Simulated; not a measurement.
# Optical spectrum of In2SeS (model structure), level by level

How far do the settings move the optical read-outs of In2SeS (model structure)? The cell was made here by substitution or stacking, whether or not such a phase is known.

Method: DFT, PBE, plane-wave PAW, default files, scalar-relativistic, independent-particle optical response without local fields.

**1. The structure**

The cell holds 4 atoms: 2 In, 1 Se and 1 S. Its edges and angles: a = 4.013 Å, b = 4.013 Å, c = 33.950 Å, α = 90.0°, β = 90.0°, γ = 120.0°. All Ga replaced by In in a single layer of Ga2SeS. Vacuum lies along c. The height across the vacuum is the one that the program set for its solve, not the one typed.

**2. Relaxation**

Spectra hang on bond lengths, so the cell is first brought to its minimum.

This step: DFT, PBE, plane-wave PAW, default files, scalar-relativistic, relaxation.

input.yaml

```yaml
crystal:
  lattice:
    - [4.01329065, 0.0, 0.0]
    - [-2.00664532, 3.47561166, 0.0]
    - [0.0, 0.0, 20.71316188]
  atoms:
    - { symbol: In, position: [0.66666667, 0.33333333, 0.56885741] }
    - { symbol: In, position: [0.66666667, 0.33333333, 0.44030186] }
    - { symbol: Se, position: [0.0, 0.0, 0.37749481] }
    - { symbol: S, position: [0.0, 0.0, 0.62250519] }
  periodic: [true, true, false]
kpoints:
  mp_grid: { grid: [8, 8, 1] }
scf:
  occupations: { method: fermi_dirac, width: 0.05 }
hamiltonian:
  xc: pbe
  pseudopotentials: { kind: paw }
output:
  forces: true
  stress: true
relax:
  f_tol: 0.02
  max_steps: 50
  cell: {}
```

Command:

```console
dft run input.yaml --threads 4 --pin off --max-ram 8192MiB --backend cpu --events-out ev --progress --plain --runs-dir out
```

Numbers of over 12 decimals in the logs are rounded to 6 here.

Log:

```text
[...]
cell:  # Å, volume = 471.0158 Å³
    - [4.002518, -2.8790026235118066e-9, 0]
    - [-2.001259, 3.466282, 0]
    - [0, 0, 33.949879]
  atoms:
    - { symbol: In, position: [0.666667, 0.333333, 0.349476] }
    - { symbol: In, position: [0.666667, 0.333333, 0.266224] }
    - { symbol: Se, position: [4.625929262378314e-17, 3.8850253387165716e-17, 0.227370] }
    - { symbol: S, position: [4.6259292623783126e-17, 3.516591025884531e-17, 0.382738] }
[key lines of the parts left out:]
SCF converged after 7 iterations
Free energy (F): -17568.918049 eV
Fermi energy:    -5.320771 eV
P = ½ c Tr σ = 0.0064 N/m
```

Wall time 14 s (4 threads of Intel Xeon 6975P-C (Granite Rapids), shared host); peak memory 0.82 GiB.

With the open boundary the program solves in a cell lengthened to 33.9 Å along the normal; volumes below are of that cell.

The steps of the relaxation:

| step | energy less that of the first step (eV) | largest force component (eV/Å) | volume (Å³) |
| --- | --- | --- | --- |
| 1 | 0.0000 | 0.9100 | 473.55 |
| 2 | -0.0151 | 0.5830 | 471.89 |
| 3 | -0.0722 | 0.2023 | 471.89 |
| 4 | -0.0767 | 0.1080 | 471.17 |
| 5 | -0.0771 | 0.0722 | 471.11 |
| 6 | -0.0775 | 0.0051 | 471.02 |
| 7* | -0.0773 | 0.0051 | 471.02 |

Relaxation steps marked * repeat the geometry before them on a plane-wave basis chosen anew for their cell, so energy and pressure can jump there.

The run keeps the 6 symmetry operations that it works with, so distortions that break them were not tested.

| cell as run | before | after | change |
| --- | --- | --- | --- |
| a (Å) | 4.013 | 4.003 | -0.3 % |
| b (Å) | 4.013 | 4.003 | -0.3 % |

The atoms that moved most (Å, along periodic axes as changes of fractional coordinates times the final cell, across vacuum about the mean position):

| atom | dx | dy | dz | length |
| --- | --- | --- | --- | --- |
| Se3 | 0.000 | 0.000 | -0.100 | 0.100 |
| S4 | 0.000 | 0.000 | 0.100 | 0.100 |
| In1 | 0.000 | 0.000 | 0.082 | 0.082 |
| In2 | 0.000 | 0.000 | -0.082 | 0.082 |

Final coordinates:

```xyz
4
Lattice="4.0025 0.0000 0.0000 -2.0013 3.4663 0.0000 0.0000 0.0000 33.9499" Properties=species:S:1:pos:R:3
In    2.0013    1.1554   11.8647
In    2.0013    1.1554    9.0383
Se    0.0000    0.0000    7.7192
S     0.0000    0.0000   12.9939
```

The relaxation ends with a largest force component of 0.0051 eV/Å.

**3. Spectrum**

With the density converged, the vertical transitions are summed over the zone.

This step: DFT, PBE, plane-wave PAW, default files, scalar-relativistic, independent-particle optical response without local fields.

input.yaml

```yaml
crystal:
  lattice:
    - [4.0025180062, -2.9e-09, 0.0]
    - [-2.0012590006, 3.4662822739, 0.0]
    - [0.0, 0.0, 33.9498793264]
  atoms:
    - { symbol: In, position: [0.6666666667, 0.3333333333, 0.3494758456] }
    - { symbol: In, position: [0.6666666667, 0.3333333333, 0.2662244151] }
    - { symbol: Se, position: [0.0, 0.0, 0.2273701266] }
    - { symbol: S, position: [0.0, 0.0, 0.3827378343] }
  periodic: [true, true, false]
kpoints:
  mp_grid: { grid: [8, 8, 1] }
scf:
  occupations: { method: fixed }
hamiltonian:
  xc: pbe
  pseudopotentials: { kind: paw }
output:
  optics:
    e_range: [0, 20]
    de: 0.05
    sigma: 0.1
    nscf_kmesh: { grid: [15, 15, 1] }
    bands: { spectra_wanted_up_to: 20 }
```

Log:

```text
[...]
Crystal: 4 atoms, lattice volume = 471.016 Å³
Basis set: ecut = 420 eV, 9293 PW (Γ)
Bands: 29, of which v1, the nominal top of the filled ones, is band 24 counted from 1 (23 counted from 0)
[...]
k-points: 10 of 64 (time reversal used)
[...]
SCF 1 converged in 13 iterations: F = -17568.918061 eV  dr2 = 1.89e-12
[...]
SCF converged after 13 iterations
Free energy (F): -17568.918061 eV
[...]
Fermi energy:    -6.142071 eV
[...]
(head of the table of spectra)
# eps_inf(xx yy zz) = 2.726613 2.726613 2.788970
# eps_inf_bands = all
# eps_inf_summed_bands(xx yy zz) = 2.708307 2.708307 2.770516
# eps_inf_completed(xx yy zz) = 2.726613 2.726613 2.788970
# k_sum = mesh_cells
# eps2_relative_error = 0.0010
# eps_inf_relative_error = 0.0041
# f_sum_n_eff(xx yy zz) = 27.057697 27.057697 26.874808 of n_electrons = 48.000000
# f_sum_n_eff_momentum_only(xx yy zz) = 21.808771 21.808771 21.727471
# n_bands = 154
# n_bands_set_by = photon_energy
# valid_up_to_ev = 27.694676
# evaluated_top_ev = 77.350000
# all_electron_strengths = true
# band_completion = completed
# lanczos_steps = 5
# wanted_up_to_ev = 20.000000
# change_inside_cells = 0.0002 (estimated)
```

It took 84 s on 4 threads; peak memory 2.3 GiB; 5.3 min of CPU time.

This step gave:

```
static polarisability along x                         : 4.665 Å
onset (0.5 % absorbance, or the direct gap if higher) : 1.784 eV
strongest absorbance peak                             : 4.235 eV
peak absorbance                                       : 24.33 %
least direct gap on the mesh                          : 1.590 eV
bands summed                                          : 154
spectra valid up to                                   : 27.69 eV
program's estimate of the k-sum error in Im epsilon   : 0.1 %
electrons in the f-sum                                : 27.06
```

The absorbance of the free sheet, E ∥ x or y has structure finer than the step of the table below, so its rows give means over 1 eV, whole bins alone (the curve runs from 0 to 20 eV). Peaks (eV: height): 4.2: 24.3, 6.0: 19.2.

Absorbance of the free sheet, E ∥ x or y against photon energy; means over each step:

| photon energy (eV) | absorbance of the free sheet, E ∥ x or y (%) |
| --- | --- |
| 1 | 0 |
| 2 | 0.841 |
| 3 | 6.41 |
| 4 | 19.0 |
| 5 | 16.3 |
| 6 | 15.7 |
| 7 | 13.4 |
| 8 | 8.77 |
| 9 | 7.06 |
| 10 | 6.51 |
| 11 | 4.39 |
| 12 | 2.98 |
| 13 | 2.76 |
| 14 | 3.14 |
| 15 | 2.52 |
| 16 | 2.49 |
| 17 | 2.35 |
| 18 | 2.53 |
| 19 | 3.47 |

**4. Coarser mesh, 6×6×1**

A change of the response mesh tests the sum over the zone.

Changes to input.yaml since step 3:

```diff
@@ -23,3 +23,3 @@
     sigma: 0.1
-    nscf_kmesh: { grid: [15, 15, 1] }
+    nscf_kmesh: { grid: [6, 6, 1] }
     bands: { spectra_wanted_up_to: 20 }
```

Log:

```text
[...]
Crystal: 4 atoms, lattice volume = 471.016 Å³
Basis set: ecut = 420 eV, 9293 PW (Γ)
Bands: 29, of which v1, the nominal top of the filled ones, is band 24 counted from 1 (23 counted from 0)
[...]
k-points: 10 of 64 (time reversal used)
[...]
SCF 1 converged in 13 iterations: F = -17568.918061 eV  dr2 = 1.89e-12
[...]
SCF converged after 13 iterations
Free energy (F): -17568.918061 eV
[...]
Fermi energy:    -6.142071 eV
[...]
(head of the table of spectra)
# eps_inf(xx yy zz) = 2.726296 2.726296 2.788621
# eps_inf_bands = all
# eps_inf_summed_bands(xx yy zz) = 2.708001 2.708001 2.770238
# eps_inf_completed(xx yy zz) = 2.726296 2.726296 2.788621
# k_sum = mesh_cells
# eps2_relative_error = 0.0015
# eps_inf_relative_error = 0.0042
# f_sum_n_eff(xx yy zz) = 27.103221 27.103221 26.911015 of n_electrons = 48.000000
# f_sum_n_eff_momentum_only(xx yy zz) = 21.810420 21.810420 21.737351
# n_bands = 154
# n_bands_set_by = photon_energy
# valid_up_to_ev = 27.694676
# evaluated_top_ev = 77.800000
# all_electron_strengths = true
# band_completion = completed
# lanczos_steps = 5
# wanted_up_to_ev = 20.000000
# change_inside_cells = 0.0005 (estimated)
```

The job ended after 31 s (4 threads; peak memory 1.9 GiB; 1.9 min of CPU time).

Read-outs, printed or worked out from the files:

| Quantity | Value |
| --- | --- |
| static polarisability along x | 4.664 Å |
| program's estimate of the k-sum error in Im epsilon | 0.15 % |
| electrons in the f-sum | 27.10 |

The absorbance of the free sheet has structure finer than the step of the table below, so its rows give means over 1 eV, whole bins alone (the curve runs from 0 to 20 eV). Peaks (eV: height): base run 4.2: 24.3, 6.0: 19.2; coarser mesh, 6×6×1 4.2: 24.3, 6.0: 19.2.

The runs together. Absorbance of the free sheet against photon energy; means over each step:

| photon energy (eV) | base run (%) | coarser mesh, 6×6×1 (%) |
| --- | --- | --- |
| 1 | 0 | 0 |
| 2 | 0.841 | 0.839 |
| 3 | 6.41 | 6.41 |
| 4 | 19.0 | 19.0 |
| 5 | 16.3 | 16.3 |
| 6 | 15.7 | 15.7 |
| 7 | 13.4 | 13.4 |
| 8 | 8.77 | 8.77 |
| 9 | 7.06 | 7.06 |
| 10 | 6.51 | 6.51 |
| 11 | 4.39 | 4.39 |
| 12 | 2.98 | 2.98 |
| 13 | 2.76 | 2.76 |
| 14 | 3.14 | 3.14 |
| 15 | 2.52 | 2.52 |
| 16 | 2.49 | 2.49 |
| 17 | 2.35 | 2.36 |
| 18 | 2.53 | 2.53 |
| 19 | 3.47 | 3.48 |

The static polarisability stays at 4.66 Å, the least direct gap stays at 1.59 eV, the onset stays at 1.78 eV and the strongest peak stays at 4.23 eV, in 37 % of the base run's time.

**5. Biaxial strain, x -2.0 %, y -2.0 %**

How does the response follow a deformation of the cell?

Changes to input.yaml since step 4:

```diff
@@ -2,4 +2,4 @@
   lattice:
-    - [4.0025180062, -2.9e-09, 0.0]
-    - [-2.0012590006, 3.4662822739, 0.0]
+    - [3.9224676461, -2.8e-09, 0.0]
+    - [-1.9612338206, 3.3969566285, 0.0]
     - [0.0, 0.0, 33.9498793264]
@@ -23,3 +23,3 @@
     sigma: 0.1
-    nscf_kmesh: { grid: [6, 6, 1] }
+    nscf_kmesh: { grid: [15, 15, 1] }
     bands: { spectra_wanted_up_to: 20 }
```

Log:

```text
[...]
Crystal: 4 atoms, lattice volume = 452.364 Å³
Basis set: ecut = 420 eV, 8969 PW (Γ)
Bands: 29, of which v1, the nominal top of the filled ones, is band 24 counted from 1 (23 counted from 0)
[...]
k-points: 10 of 64 (time reversal used)
[...]
SCF 1 converged in 13 iterations: F = -17568.879293 eV  dr2 = 8.24e-13
[...]
SCF converged after 13 iterations
Free energy (F): -17568.879293 eV
[...]
Fermi energy:    -6.143842 eV
[...]
(head of the table of spectra)
# eps_inf(xx yy zz) = 2.708506 2.708506 2.739451
# eps_inf_bands = all
# eps_inf_summed_bands(xx yy zz) = 2.689408 2.689408 2.720124
# eps_inf_completed(xx yy zz) = 2.708506 2.708506 2.739451
# k_sum = mesh_cells
# eps2_relative_error = 0.0009
# eps_inf_relative_error = 0.0041
# f_sum_n_eff(xx yy zz) = 27.048823 27.048823 26.817398 of n_electrons = 48.000000
# f_sum_n_eff_momentum_only(xx yy zz) = 21.766065 21.766065 21.685059
# n_bands = 149
# n_bands_set_by = photon_energy
# valid_up_to_ev = 27.758158
# evaluated_top_ev = 77.350000
# all_electron_strengths = true
# band_completion = completed
# lanczos_steps = 5
# wanted_up_to_ev = 20.000000
# change_inside_cells = 0.0003 (estimated)
```

Wall time 79 s (4 threads); peak memory 2.1 GiB; 5 min of CPU time.

Read-outs, printed or worked out from the files:

```
static polarisability along x                         : 4.616 Å
onset (0.5 % absorbance, or the direct gap if higher) : 1.896 eV
strongest absorbance peak                             : 4.712 eV
peak absorbance                                       : 24.03 %
least direct gap on the mesh                          : 1.836 eV
bands summed                                          : 149
spectra valid up to                                   : 27.76 eV
program's estimate of the k-sum error in Im epsilon   : 0.09 %
electrons in the f-sum                                : 27.05
```

The atoms keep their fractional positions in the strained cell; they aren't relaxed.

The absorbance of the free sheet has structure finer than the step of the table below, so its rows give means over 0.5 eV, whole bins alone (the curve runs from 0 to 20 eV). Peaks (eV: height): base run 4.25: 24.3, 6.05: 19.2; biaxial strain, x -2.0 %, y -2.0 % 3.60: 18.1, 3.95: 18.2, 4.70: 24.0, 6.10: 19.4.

The runs together. Table of absorbance of the free sheet by photon energy; means over each step:

| photon energy (eV) | base run (%) | biaxial strain, x -2.0 %, y -2.0 % (%) |
| --- | --- | --- |
| 1.0 | 0 | 0 |
| 1.5 | 0.0243 | 9.5e-4 |
| 2.0 | 1.06 | 0.763 |
| 2.5 | 1.78 | 1.15 |
| 3.0 | 6.16 | 5.59 |
| 3.5 | 13.1 | 12.9 |
| 4.0 | 19.0 | 15.8 |
| 4.5 | 21.4 | 22.2 |
| 5.0 | 15.8 | 18.6 |
| 5.5 | 13.7 | 14.6 |
| 6.0 | 16.4 | 16.9 |
| 6.5 | 17.6 | 18.7 |
| 7.0 | 12.6 | 14.9 |
| 7.5 | 9.75 | 10.2 |
| 8.0 | 9.47 | 10.1 |
| 8.5 | 6.38 | 7.22 |
| 9.0 | 7.17 | 6.69 |
| 9.5 | 7.82 | 8.46 |
| 10.0 | 6.60 | 7.66 |
| 10.5 | 4.97 | 5.14 |
| 11.0 | 4.22 | 4.80 |
| 11.5 | 3.67 | 3.98 |
| 12.0 | 2.98 | 3.01 |
| 12.5 | 2.66 | 2.81 |
| 13.0 | 2.85 | 2.84 |
| 13.5 | 2.82 | 2.64 |
| 14.0 | 3.24 | 3.13 |
| 14.5 | 2.83 | 3.01 |
| 15.0 | 2.42 | 2.42 |
| 15.5 | 2.54 | 2.49 |
| 16.0 | 2.39 | 2.41 |
| 16.5 | 2.84 | 2.91 |
| 17.0 | 2.34 | 2.61 |
| 17.5 | 1.76 | 1.97 |
| 18.0 | 2.60 | 2.50 |
| 18.5 | 3.49 | 3.37 |
| 19.0 | 3.93 | 3.63 |
| 19.5 | 2.03 | 2.74 |

The static polarisability goes from 4.66 to 4.62 Å, the least direct gap goes from 1.59 to 1.84 eV, the onset goes from 1.78 to 1.90 eV and the strongest peak goes from 4.23 to 4.71 eV, at about the same cost.

**6. A changed input**

In this try the input is made faulty on purpose, to show what that does.

Changes to input.yaml since step 5:

```diff
@@ -2,4 +2,4 @@
   lattice:
-    - [3.9224676461, -2.8e-09, 0.0]
-    - [-1.9612338206, 3.3969566285, 0.0]
+    - [4.0025180062, -2.9e-09, 0.0]
+    - [-2.0012590006, 3.4662822739, 0.0]
     - [0.0, 0.0, 33.9498793264]
@@ -15,2 +15,3 @@
   occupations: { method: fixed }
+  max_iter: 60
 hamiltonian:
@@ -25 +26,2 @@
     bands: { spectra_wanted_up_to: 20 }
+    scissors: -20.0
```

Log:

```text
Engine: dft, x86_64-unknown-linux-gnu
Pseudopotentials: kind: paw
Pseudopotential: In, paw, valence charge 13, recommended cutoff 420 eV (normal), In.paw
Pseudopotential: Se, paw, valence charge 16, recommended cutoff 420 eV (normal), Se.paw
Pseudopotential: S, paw, valence charge 6, recommended cutoff 420 eV (normal), S.paw
Functional definition: PBE
  parameter kappa = 0.804
  parameter beta = 0.066725
  exchange = pbe_x(kappa = kappa, mu = beta*pi^2/3)
  correlation = pbe_c(beta = beta)
Crystal: 4 atoms, lattice volume = 471.016 Å³
Basis set: ecut = 420 eV, 9293 PW (Γ)
Bands: 29, of which v1, the nominal top of the filled ones, is band 24 counted from 1 (23 counted from 0)
Symmetry: 6 space group operations
Space group: P3m1 (ITA 156), of the structure as read, at distance tolerance 7.8e-5 Å
k-points: 10 of 64 (time reversal used)
Non-local potential: In, projectors of the file, l = 0: 2, l = 1: 2, l = 2: 2, l = 3: 2
Non-local potential: Se, projectors of the file, l = 0: 2, l = 1: 2, l = 2: 3, l = 3: 1
Non-local potential: S, projectors of the file, l = 0: 2, l = 1: 2, l = 2: 2
PAW form: soft (Blöchl's): semilocal exchange-correlation on the pseudo side does not see the compensation charge
PAW one-centre angular grid: In, 590 points (default); XC on 64 Gauss nodes
PAW one-centre angular grid: Se, 590 points (default); XC on 64 Gauss nodes
PAW one-centre angular grid: S, 110 points (default); XC on 64 Gauss nodes
Initial density: superposition of atomic densities (neutral atoms: chi_scale 0, normalization atom), corrected by the library's trained network
Initial wavefunctions: pseudopotential atomic-orbital guess
Functional: x = pbe(κ = 0.804, μ = 0.219515), c = pbe(β = 0.066725)
SCF iter   1: F=—  HF=-17568.920726 eV  |F-HF|=—  |Δ(HF+E_count)|=         —  Δρ=1.06e-3  dr2=3.69e-2  ethr=1.77e-3  ⟨swp⟩=6.7  Hψ=1281  notcnv=0  defer=30
preconditioner: auto → Resta (q_TF=auto, 1.865 Å⁻¹)  ε∞=1.6  [insulator: Δε(μ)=1.507 eV  Ē_g=13.484 eV  n_scr=50 (ndim 8)  ℏωp=10.5 eV  f_vac=0.739  ε∞_Penn≈1.6  vacuum switching on, ρ_ref=1.3e-2 e/Å³]
SCF iter   2: F=—  HF=-17568.932963 eV  |F-HF|=—  |Δ(HF+E_count)|=   1.22e-2  Δρ=1.49e-3  dr2=1.56e-1  ethr=7.69e-5  ⟨swp⟩=4.1  Hψ=661  notcnv=0  defer=30
SCF iter   3: F=—  HF=-17568.917626 eV  |F-HF|=—  |Δ(HF+E_count)|=   1.53e-2  Δρ=2.87e-4  dr2=1.79e-3  ethr=7.69e-5  ⟨swp⟩=4.1  Hψ=376  notcnv=0  defer=30
SCF iter   4: F=—  HF=-17568.917918 eV  |F-HF|=—  |Δ(HF+E_count)|=   2.92e-4  Δρ=1.66e-4  dr2=2.72e-4  ethr=3.72e-6  ⟨swp⟩=3.4  Hψ=638  notcnv=0  defer=30
SCF iter   5: F=—  HF=-17568.917964 eV  |F-HF|=—  |Δ(HF+E_count)|=   4.62e-5  Δρ=7.21e-5  dr2=2.51e-5  ethr=5.68e-7  ⟨swp⟩=2.9  Hψ=506  notcnv=0  defer=30
[...]
SCF iter  12: F=—  HF=-17568.918061 eV  |F-HF|=—  |Δ(HF+E_count)|=    0.00e0  Δρ=1.97e-8  dr2=2.54e-11  ethr=1.00e-12  ⟨swp⟩=17.8  Hψ=1546  notcnv=0
SCF iter  13: F=-17568.918061 eV  HF=-17568.918061 eV  |F-HF|=7.64e-11  |Δ(HF+E_count)|=  4.37e-11  Δρ=9.30e-9  dr2=1.89e-12  ethr=1.00e-12  ⟨swp⟩=1.9  Hψ=750  notcnv=0
SCF 1 converged in 13 iterations: F = -17568.918061 eV  dr2 = 1.89e-12
[...]
NSCF: frozen V_eff on 27 k-points
WARN: output.optics: the band pass at 399 bands failed: optics analysis refused: output.optics.scissors = -20 eV cannot be applied: the least direct gap is 1.590296 eV, at k = (0.000000, 0.000000, 0.000000) in fractional coordinates (k-point 0, solve channel 0, both counted from 0), and the shift would move that transition to zero photon energy or below. Give a shift above -1.590296 eV, or none. The run goes on with spectra that are summed over 29 bands without it; where that sum gives spectra that were to be completed, the notice optics_band_completion says what they give
NSCF: frozen V_eff on 27 k-points
WARN: output.optics: not made: optics analysis refused: output.optics.scissors = -20 eV cannot be applied: the least direct gap is 1.590296 eV, at k = (0.000000, 0.000000, 0.000000) in fractional coordinates (k-point 0, solve channel 0, both counted from 0), and the shift would move that transition to zero photon energy or below. Give a shift above -1.590296 eV, or none. The run goes on to what it still can, and will not end as completed
SCF converged after 13 iterations
Free energy (F): -17568.918061 eV
Harris-Foulkes:  -17568.918061 eV  (|F-HF|=7.64e-11)
Internal energy: -17568.918061 eV  (E = F + TS)
E sigma→0 (E₀):  -17568.918061 eV
Fermi energy:    -6.142071 eV
--- Per-component energies (eV) ---
  E_band       = -1115.191016
  E_kinetic    = 708.665962
  E_local      = -97424.260045  (includes V_loc(G=0)·N_el)
  E_nonlocal   = 167.535991
  E_hartree    = 48104.387637
  E_xc         = -630.289557
  E_vxc        = -381.963022  (∫ρ·V_xc dr)
  E_paw        = -10822.230987  (= ΣΔE_a)
  E_vpaw       = -393.944639  (= ΣTr[D̂ρ^β])
  E_aug_tail   = -0.000547  (compensation charges beyond the density's cutoff)
  E_ewald      = 42327.273485
  E_smearing   = -0.000000  (= −TS)
  E_closure    = -0.000000  (closes the sum)
  Σ components = -17568.918061   (vs F -17568.918061, Δ=0.00e0)
--- Band table (eV; the first three rows and the last of 10) ---
  k-point 0: bands = [... 20 lower, -7.1484, -6.4345, -6.4345, -6.2188, -4.6285, -3.2429, -0.9756, -0.9756, ... 1 higher]
  k-point 1: bands = [... 20 lower, -7.2977, -7.2003, -6.6087, -6.1421, -4.0165, -2.6048, -1.6668 (-1.6668°), -0.8348, ... 1 higher]
  k-point 2: bands = [... 20 lower, -7.8758, -7.6253, -6.9798, -6.2051, -3.4760, -3.1015, -1.3175 (-1.3175°), -1.1740, ... 1 higher]
  k-point 9: bands = [... 20 lower, -8.7525, -7.9723, -7.4699, -7.0501, -3.4132, -3.0338, -1.9469, -0.9537, ... 1 higher]
  ° read free of the cell's end (the report's vacuum.weakly_bound_levels)
Error: optics analysis refused: output.optics.scissors = -20 eV cannot be applied: the least direct gap is 1.590296 eV, at k = (0.000000, 0.000000, 0.000000) in fractional coordinates (k-point 0, solve channel 0, both counted from 0), and the shift would move that transition to zero photon energy or below. Give a shift above -1.590296 eV, or none
```

The job ended after 3.1 min (4 threads; peak memory 5.8 GiB).

The run ended with an error after its SCF cycle had converged; no result of it is taken.

The program's message: “Error: optics analysis refused: output.optics.scissors = -20 eV cannot be applied: the least direct gap is 1.590296 eV, at k = (0.000000, 0.000000, 0.000000) in fractional coordinates (k-point 0, solv …”

The fault put into the input: a negative scissors shift larger than the direct gap (output.optics.scissors = -20.0).

The base run's input doesn't have this fault.

[end of part 1 of 2]

[Logs are printed without paths, hosts, clocks, repeated set-up lines and the standing remarks that a program may print on its own settings, such as how far it seeks lower states.]

[Hosts, paths, dates, database ids (printed as entryN), source tags and the programs' standing remarks are cut or masked in the printed files.]
